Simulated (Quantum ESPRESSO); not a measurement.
# HgS (Cinnabar): zone-centre phonons, part 2 of 3

Aim: the zone-centre modes of HgS (Cinnabar).

Quantum ESPRESSO 7.5; DFT LDA, scalar-relativistic, plane waves, GBRV ultrasoft pseudopotentials.

So far. Step 2 (A first look): A gap of 1.3 eV opens on this mesh, so the crystal is taken as an insulator; the start stands at -1.5 GPa. Step 4 (Ground state): The cell stands at 0.041 GPa, close enough for phonons. The relaxed cell has a = 4.047, c = 9.300 Å (conventional setting).

### 5. Zone-centre response

At q = 0 one unit cell holds all displacements; symmetry groups them into irreducible representations that are solved one by one. The response to a field gives ε∞ and the Born charges, which polar modes need.

Input file ph.in:

```
phonons
 &inputph
    prefix='x',
    outdir='./tmp',
    fildyn='g.dyn',
    tr2_ph=1.0d-18,
    epsil=.true.,
 /
0.000000000000 0.000000000000 0.000000000000
```

Launch:

```sh
OMP_NUM_THREADS=1 mpirun -n 4 ph.x -nk 4 -in ph.in > ph.out
```

Output:

```text
[banners, grids, parts of the stress and lines that vanish by symmetry left out]
[banner, memory and clock lines left out]
Program PHONON v.7.5

     ./tmp/x.save/

     IMPORTANT: XC functional enforced from input :
     Exchange-correlation= PZ
                           (   1   1   0   0   0   0   0)
     Any further DFT definition will be discarded
     Please, verify this is what you really want

     G-vector sticks info

     Reading collected, re-writing distributed wavefunctions in ./tmp/

     Number and degeneracy of irreps per q-point
       N         xq(1)         xq(2)         xq(3)   N irreps
       1   0.000000000   0.000000000   0.000000000      12
        1   1   1   1   1   1   2   2   2   2   2   2

     Calculation of q =    0.0000000   0.0000000   0.0000000

     phonons

     bravais-lattice index     =            4
     lattice parameter (alat)  =       7.6486  a.u.
     unit-cell volume          =     890.3838 (a.u.)^3
     number of atoms/cell      =            6
     number of atomic types    =            2
     kinetic-energy cut-off    =      40.0000  Ry
     charge density cut-off    =     240.0000  Ry
     convergence threshold     =      1.0E-18
     beta                      =       0.7000
     number of iterations used =            4
     Exchange-correlation= PZ
                           (   1   1   0   0   0   0   0)

     celldm(1)=    7.64857  celldm(2)=    0.00000  celldm(3)=    2.29777
     celldm(4)=    0.00000  celldm(5)=    0.00000  celldm(6)=    0.00000

     crystal axes: (cart. coord. in units of alat)
               a(1) = (  1.0000  0.0000  0.0000 )
               a(2) = ( -0.5000  0.8660  0.0000 )
               a(3) = (  0.0000  0.0000  2.2978 )

     reciprocal axes: (cart. coord. in units 2 pi/alat)
               b(1) = (  1.0000  0.5774 -0.0000 )
               b(2) = (  0.0000  1.1547  0.0000 )
               b(3) = (  0.0000 -0.0000  0.4352 )

     Atoms inside the unit cell:

     Cartesian axes

     site n.  atom      mass           positions (alat units)
        1  Hg    200.5920   tau(    1) = (    0.69491    0.00000    1.53185  )
        2  Hg    200.5920   tau(    2) = (   -0.34746    0.60181    0.76592  )
        3  Hg    200.5920   tau(    3) = (    0.15254    0.26421    0.00000  )
        4  S      32.0600   tau(    4) = (    0.51470    0.00000    0.38296  )
        5  S      32.0600   tau(    5) = (   -0.25735    0.44574    1.91481  )
        6  S      32.0600   tau(    6) = (    0.24265    0.42028    1.14888  )

     Computing dynamical matrix for
                    q = (   0.0000000   0.0000000   0.0000000 )

      7 Sym.Ops. (with q -> -q+G )

     G cutoff =  355.6409  (  55857 G-vectors)     FFT grid: ( 40, 40, 90)
     G cutoff =  237.0939  (  30455 G-vectors)  smooth grid: ( 32, 32, 72)
     number of k points=    14
                       cart. coord. in units 2pi/alat
        k(    1) = (   0.0000000   0.0000000   0.0000000), wk =   0.0277778
        k(    2) = (   0.0000000   0.0000000  -0.2176024), wk =   0.0277778
        k(    3) = (   0.0000000   0.1924501   0.0000000), wk =   0.1666667
        [... further k-points left out ...]

     PseudoPot. # 1 for Hg read from file:
     ./pseudo/Hg.upf
     Pseudo is Ultrasoft + core correction, Zval = 12.0

     PseudoPot. # 2 for S  read from file:
     ./pseudo/S.upf
     Pseudo is Ultrasoft + core correction, Zval =  6.0

     Mode symmetry, D_3 (32)    point group:

     Electric field:
     Dielectric constant
     Born effective charges as d Force / d E

     Atomic displacements:
     There are   12 irreducible representations

     Representation     1      1 modes -  To be done

     Representation     2      1 modes -  To be done

     Representation     3      1 modes -  To be done

     Representation     4      1 modes -  To be done

[...]
Representation    11      2 modes -  To be done

     Representation    12      2 modes -  To be done

     Alpha used in Ewald sum =   2.2000

     Electric Fields Calculation

      iter #   1   av.it.:   9.2
      thresh= 1.000E-02 alpha_mix =  0.700 |ddv_scf|^2 =  1.086E-06

      [... iterations left out ...]
      iter #  16   av.it.:  15.3
      thresh= 1.310E-10 alpha_mix =  0.700 |ddv_scf|^2 =  7.616E-19

     End of electric fields calculation

          Dielectric constant in cartesian axis

          (       9.817555787       0.000000000       0.000000000 )
          (       0.000000000       9.817555787      -0.000000000 )
          (       0.000000000       0.000000000      12.730834222 )

          Effective charges (d Force / dE) in cartesian axis without acoustic sum rule applied (asr)

           atom    1  Hg    Mean Z*:        2.22604
      Ex  (        1.73826       -0.00000        0.00000 )
      Ey  (        0.00000        2.50412       -0.20965 )
      Ez  (        0.00000        0.32264        2.43573 )
           atom    2  Hg    Mean Z*:        2.22604
      Ex  (        2.31266        0.33163        0.18156 )
      Ey  (        0.33163        1.92972        0.10482 )
      Ez  (       -0.27941       -0.16132        2.43573 )
           atom    3  Hg    Mean Z*:        2.22604
      Ex  (        2.31266       -0.33163       -0.18156 )
      Ey  (       -0.33163        1.92972        0.10482 )
      Ez  (        0.27941       -0.16132        2.43573 )
           atom    4  S     Mean Z*:       -2.26227
      Ex  (       -1.64827       -0.00000        0.00000 )
      Ey  (        0.00000       -2.59721       -0.31367 )
      Ez  (        0.00000       -0.41179       -2.54133 )
           atom    5  S     Mean Z*:       -2.26227
      Ex  (       -2.35998       -0.41090        0.27164 )
      Ey  (       -0.41090       -1.88551        0.15683 )
      Ez  (        0.35662        0.20590       -2.54133 )
           atom    6  S     Mean Z*:       -2.26227
      Ex  (       -2.35998        0.41090       -0.27164 )
      Ey  (        0.41090       -1.88551        0.15683 )
      Ez  (       -0.35662        0.20590       -2.54133 )

          Effective charges Sum: Mean:       -0.10871
             -0.00466       -0.00000       -0.00000
             -0.00000       -0.00466       -0.00000
             -0.00000        0.00000       -0.31681

          Effective charges (d Force / dE) in cartesian axis with asr applied:
           atom    1  Hg    Mean Z*:        2.24415
      E*x (        1.73903       -0.00000        0.00000 )
      E*y (        0.00000        2.50490       -0.20965 )
      E*z (        0.00000        0.32264        2.48853 )
           atom    2  Hg    Mean Z*:        2.24415
      E*x (        2.31343        0.33163        0.18156 )
      E*y (        0.33163        1.93050        0.10482 )
      E*z (       -0.27941       -0.16132        2.48853 )
           atom    3  Hg    Mean Z*:        2.24415
      E*x (        2.31343       -0.33163       -0.18156 )
      E*y (       -0.33163        1.93050        0.10482 )
      E*z (        0.27941       -0.16132        2.48853 )
           atom    4  S     Mean Z*:       -2.24415
      E*x (       -1.64750        0.00000        0.00000 )
      E*y (        0.00000       -2.59644       -0.31367 )
      E*z (        0.00000       -0.41179       -2.48853 )
           atom    5  S     Mean Z*:       -2.24415
[...]
atom    6  S     Mean Z*:       -2.24415
[...]
Representation #   1 mode #   1

     Self-consistent Calculation

      iter #   1   av.it.:   7.4
      thresh= 1.000E-02 alpha_mix =  0.700 |ddv_scf|^2 =  2.074E-06

      [... iterations left out ...]
      iter #  11   av.it.:  13.9
      thresh= 1.087E-10 alpha_mix =  0.700 |ddv_scf|^2 =  1.272E-19

     End of self-consistent calculation

     Convergence has been achieved

     Representation #   2 mode #   2

     Self-consistent Calculation

[...]
[... iterations left out ...]
[...]
End of self-consistent calculation

     Convergence has been achieved

     Representation #   3 mode #   3

     Self-consistent Calculation

[...]
[... iterations left out ...]
[...]
End of self-consistent calculation

     Convergence has been achieved

     Representation #   4 mode #   4

     Self-consistent Calculation

[...]
End of self-consistent calculation

     Convergence has been achieved

     Representation #   5 mode #   5

[...]
Convergence has been achieved

     Representation #   6 mode #   6

[...]
Convergence has been achieved

     Representation #   7 modes #   7   8

[...]
Convergence has been achieved

     Representation #   8 modes #   9  10

[...]
Convergence has been achieved

     Representation #   9 modes #  11  12

[...]
Convergence has been achieved

     Representation #  10 modes #  13  14

[...]
Convergence has been achieved

     Representation #  11 modes #  15  16

     Self-consistent Calculation

[...]
[... iterations left out ...]
[...]
End of self-consistent calculation

     Convergence has been achieved

     Representation #  12 modes #  17  18

     Self-consistent Calculation

      iter #   1   av.it.:   7.6
      thresh= 1.000E-02 alpha_mix =  0.700 |ddv_scf|^2 =  4.696E-07

      [... iterations left out ...]
      iter #  13   av.it.:  14.9
      thresh= 1.047E-10 alpha_mix =  0.700 |ddv_scf|^2 =  9.984E-20

     End of self-consistent calculation

     Convergence has been achieved

     Number of q in the star =    1
     List of q in the star:
          1   0.000000000   0.000000000   0.000000000

          Dielectric constant in cartesian axis

          (       9.817555787       0.000000000       0.000000000 )
          (       0.000000000       9.817555787      -0.000000000 )
          (       0.000000000       0.000000000      12.730834222 )

          Effective charges (d Force / dE) in cartesian axis without acoustic sum rule applied (asr)

           atom    1  Hg    Mean Z*:        2.22604
      Ex  (        1.73826       -0.00000        0.00000 )
      Ey  (        0.00000        2.50412       -0.20965 )
      Ez  (        0.00000        0.32264        2.43573 )
           atom    2  Hg    Mean Z*:        2.22604
      Ex  (        2.31266        0.33163        0.18156 )
      Ey  (        0.33163        1.92972        0.10482 )
      Ez  (       -0.27941       -0.16132        2.43573 )
           atom    3  Hg    Mean Z*:        2.22604
      Ex  (        2.31266       -0.33163       -0.18156 )
      Ey  (       -0.33163        1.92972        0.10482 )
      Ez  (        0.27941       -0.16132        2.43573 )
           atom    4  S     Mean Z*:       -2.26227
      Ex  (       -1.64827       -0.00000        0.00000 )
      Ey  (        0.00000       -2.59721       -0.31367 )
      Ez  (        0.00000       -0.41179       -2.54133 )
           atom    5  S     Mean Z*:       -2.26227
      Ex  (       -2.35998       -0.41090        0.27164 )
      Ey  (       -0.41090       -1.88551        0.15683 )
      Ez  (        0.35662        0.20590       -2.54133 )
           atom    6  S     Mean Z*:       -2.26227
      Ex  (       -2.35998        0.41090       -0.27164 )
      Ey  (        0.41090       -1.88551        0.15683 )
      Ez  (       -0.35662        0.20590       -2.54133 )

          Effective charges Sum: Mean:       -0.10871
             -0.00466       -0.00000       -0.00000
             -0.00000       -0.00466       -0.00000
             -0.00000        0.00000       -0.31681

          Effective charges (d Force / dE) in cartesian axis with asr applied:
           atom    1  Hg    Mean Z*:        2.24415
[...]
atom    2  Hg    Mean Z*:        2.24415
[...]
atom    3  Hg    Mean Z*:        2.24415
[...]
atom    4  S     Mean Z*:       -2.24415
[...]
atom    5  S     Mean Z*:       -2.24415
      E*x (       -2.35920       -0.41090        0.27164 )
      E*y (       -0.41090       -1.88473        0.15683 )
      E*z (        0.35662        0.20590       -2.48853 )
           atom    6  S     Mean Z*:       -2.24415
      E*x (       -2.35920        0.41090       -0.27164 )
      E*y (        0.41090       -1.88473        0.15683 )
      E*z (       -0.35662        0.20590       -2.48853 )

     Diagonalizing the dynamical matrix

     q = (    0.000000000   0.000000000   0.000000000 )

 **************************************************************************
     freq (    1) =      -0.166104 [THz] =      -5.540624 [cm-1]
     freq (    2) =      -0.166104 [THz] =      -5.540624 [cm-1]
     freq (    3) =      -0.153944 [THz] =      -5.135005 [cm-1]
     freq (    4) =       0.996374 [THz] =      33.235464 [cm-1]
     freq (    5) =       1.246172 [THz] =      41.567825 [cm-1]
     freq (    6) =       1.304221 [THz] =      43.504131 [cm-1]
     freq (    7) =       1.304221 [THz] =      43.504131 [cm-1]
     freq (    8) =       2.541723 [THz] =      84.782739 [cm-1]
     freq (    9) =       2.541723 [THz] =      84.782739 [cm-1]
     freq (   10) =       3.615191 [THz] =     120.589778 [cm-1]
     freq (   11) =       3.615191 [THz] =     120.589778 [cm-1]
     freq (   12) =       3.647304 [THz] =     121.660976 [cm-1]
     freq (   13) =       7.167254 [THz] =     239.073859 [cm-1]
     freq (   14) =       8.001679 [THz] =     266.907296 [cm-1]
     freq (   15) =       8.001679 [THz] =     266.907296 [cm-1]
     freq (   16) =       9.766868 [THz] =     325.787653 [cm-1]
     freq (   17) =       9.766868 [THz] =     325.787653 [cm-1]
     freq (   18) =       9.884706 [THz] =     329.718305 [cm-1]
 **************************************************************************

     Mode symmetry, D_3 (32)    point group:

     freq (   1-   2) =         -5.5  [cm-1]   --> E               I+R
     freq (   3-   3) =         -5.1  [cm-1]   --> A_2             I
     freq (   4-   4) =         33.2  [cm-1]   --> A_2             I
     freq (   5-   5) =         41.6  [cm-1]   --> A_1             R
     freq (   6-   7) =         43.5  [cm-1]   --> E               I+R
     freq (   8-   9) =         84.8  [cm-1]   --> E               I+R
     freq (  10-  11) =        120.6  [cm-1]   --> E               I+R
     freq (  12-  12) =        121.7  [cm-1]   --> A_2             I
     freq (  13-  13) =        239.1  [cm-1]   --> A_1             R
     freq (  14-  15) =        266.9  [cm-1]   --> E               I+R
     freq (  16-  17) =        325.8  [cm-1]   --> E               I+R
     freq (  18-  18) =        329.7  [cm-1]   --> A_2             I
```

Wall time 22 min (4 MPI ranks of Arm Neoverse V1, shared host).

This step gave:

* miss of the charge sum rule: 0.3168 e
* largest acoustic frequency at the zone centre before the sum rule: -5.54 cm⁻¹
* highest optical zone-centre mode (no LO-TO term): 329.7 cm⁻¹
* lowest optical zone-centre mode: 33.24 cm⁻¹
* mean high-frequency dielectric constant: 10.79
* largest Born charge in size (third of the trace): 2.262 e

Born charge (rows field, columns displacement), before the sum rule (e), principal values of the symmetric part by kind of site:

| atom | atoms with these values | low | middle | high | mean |
| --- | --- | --- | --- | --- | --- |
| Hg1 | 3 | 1.74 | 2.40 | 2.54 | 2.23 |
| S4 | 3 | -2.93 | -2.21 | -1.65 | -2.26 |

In full for S4:

```
-1.65  0.00  0.00
 0.00 -2.60 -0.31
 0.00 -0.41 -2.54
```

High-frequency dielectric tensor:

```
 9.82  0.00  0.00
 0.00  9.82  0.00
 0.00  0.00 12.73
```

The acoustic modes at Γ come out as far as 5.5 cm⁻¹ from zero, where they should vanish, a small numerical error; the Born charges miss their sum rule by 0.32 e, too much: mesh or cutoff is short for the field response.

### 6. Zone-centre analysis

A rigid shift of the crystal must cost nothing, but grids and finite bases break this; the acoustic sum rule is imposed before the matrix is diagonalised again. With Born charges the intensities follow, and the static dielectric tensor.

Input file dynmat.in:

```
 &input
    fildyn='g.dyn',
    asr='crystal',
    fileig='dynmat.eig',
    lperm=.true.,
 /
```

Launch:

```sh
dynmat.x -in dynmat.in > dynmat.out
```

Output:

```text
[banner, memory and clock lines left out]
Program DYNMAT v.7.5

     Reading Dynamical Matrix from file g.dyn
     ...Force constants read
     ...epsilon and Z* read
     Acoustic Sum Rule: || Z*(ASR) - Z*(orig)|| =    1.293634E-01
     Acoustic Sum Rule: ||dyn(ASR) - dyn(orig)||=    6.150036E-04
     A direction for q was not specified:TO-LO splitting will be absent

     Polarizability (A^3 units)
     multiply by 0.234583 for Clausius-Mossotti correction
        92.580395    0.000000    0.000000
         0.000000   92.580395    0.000000
         0.000000   -0.000000  123.168517

     IR activities are in (D/A)^2/amu units

# mode   [cm-1]    [THz]      IR
    1     -0.00   -0.0000    0.0000
    2     -0.00   -0.0000    0.0000
    3      0.00    0.0000    0.0000
    4     33.20    0.9954    0.6665
    5     41.57    1.2462    0.0000
    6     43.50    1.3041    0.1433
    7     43.50    1.3041    0.1433
    8     84.77    2.5412    1.1061
    9     84.77    2.5412    1.1061
   10    120.55    3.6139    6.3458
   11    120.55    3.6139    6.3458
   12    121.63    3.6463    8.1313
   13    239.07    7.1673    0.0000
   14    266.89    8.0013    2.3161
   15    266.89    8.0013    2.3161
   16    325.78    9.7666    2.0135
   17    325.78    9.7666    2.0135
   18    329.70    9.8840    7.1104

Electronic dielectric permittivity tensor (relative, adimensional)
         9.817556    0.000000    0.000000
         0.000000    9.817556    0.000000
         0.000000   -0.000000   12.730834

 ... with zone-center polar mode contributions
        21.421652    0.000000    0.000000
         0.000000   21.421651   -0.000003
         0.000000   -0.000003   32.445324

  6) =       1.304083 [THz] =      43.499533 [cm-1]
[end of the log left out, with the tail of the file of modes that dynmat.x writes under the same name]
```

Wall time 0.47 s (1 thread).

Numbers from this step:

```yaml
lowest_optical_zone_centre_mode: 33.2 cm⁻¹
mean_static_dielectric_constant: 25.10
```

Unit eigenvectors of the mass-weighted matrix after the sum rule; no LO-TO term. Modes at Γ, with each element's share of the kinetic energy:

| mode | frequency (cm⁻¹) | Hg % | S % |
| --- | --- | --- | --- |
| 1 | 0.0 | 86 | 14 |
| 2 | 0.0 | 86 | 14 |
| 3 | 0.0 | 86 | 14 |
| 4 | 33.2 | 90 | 10 |
| 5 | 41.6 | 99 | 1 |
| 6 | 43.5 | 96 | 4 |
| 7 | 43.5 | 96 | 4 |
| 8 | 84.8 | 89 | 11 |
| 9 | 84.8 | 89 | 11 |
| 10 | 120.6 | 5 | 95 |
| 11 | 120.6 | 5 | 95 |
| 12 | 121.6 | 5 | 95 |
| 13 | 239.1 | 1 | 99 |
| 14 | 266.9 | 11 | 89 |
| 15 | 266.9 | 11 | 89 |
| 16 | 325.8 | 12 | 88 |
| 17 | 325.8 | 12 | 88 |
| 18 | 329.7 | 19 | 81 |

Displacements in mode 4 (33.2 cm⁻¹), the largest set to 1:
```
Hg1  0.00  1.00 -0.11
Hg2 -0.87 -0.50 -0.11
Hg3  0.87 -0.50 -0.11
S4   0.00 -0.47  0.69
S5   0.41  0.24  0.69
S6  -0.41  0.24  0.69
```

Displacements in mode 9 (84.8 cm⁻¹), the largest set to 1:
```
Hg1  0.00 -0.01  1.00
Hg2  0.07 -0.13 -0.50
Hg3 -0.07 -0.13 -0.50
S4   0.00  0.42 -0.28
S5  -0.13  0.65  0.14
S6   0.13  0.65  0.14
```

Degenerate modes summed, no LO-TO term. Infrared lines, with heights relative to the strongest:

| position (cm⁻¹) | lines merged | IR intensity, relative |
| --- | --- | --- |
| 33 | 1 | 5.3 |
| 42 | 1 | 0.0 |
| 44 | 2 | 2.3 |
| 85 | 2 | 17 |
| 121 | 2 | 100 |
| 122 | 1 | 64 |
| 239 | 1 | 0.0 |
| 267 | 2 | 36 |
| 326 | 2 | 32 |
| 330 | 1 | 56 |

Static dielectric tensor (ions relaxed, fixed cell):

```
21.42  0.00  0.00
 0.00 21.42  0.00
 0.00  0.00 32.45
```

The rule moves no optical mode by more than 0.1 cm⁻¹.

(Part 2 of 3 ends here.)

[Host names and launcher messages were left out of these logs when they were recorded.]

[Logs are printed without paths, hosts, clocks, repeated set-up lines and the standing remarks that a program may print on its own settings, such as how far it seeks lower states.]

[Hosts, paths, dates, database ids (printed as entryN), source tags and the programs' standing remarks are cut or masked in the printed files.]
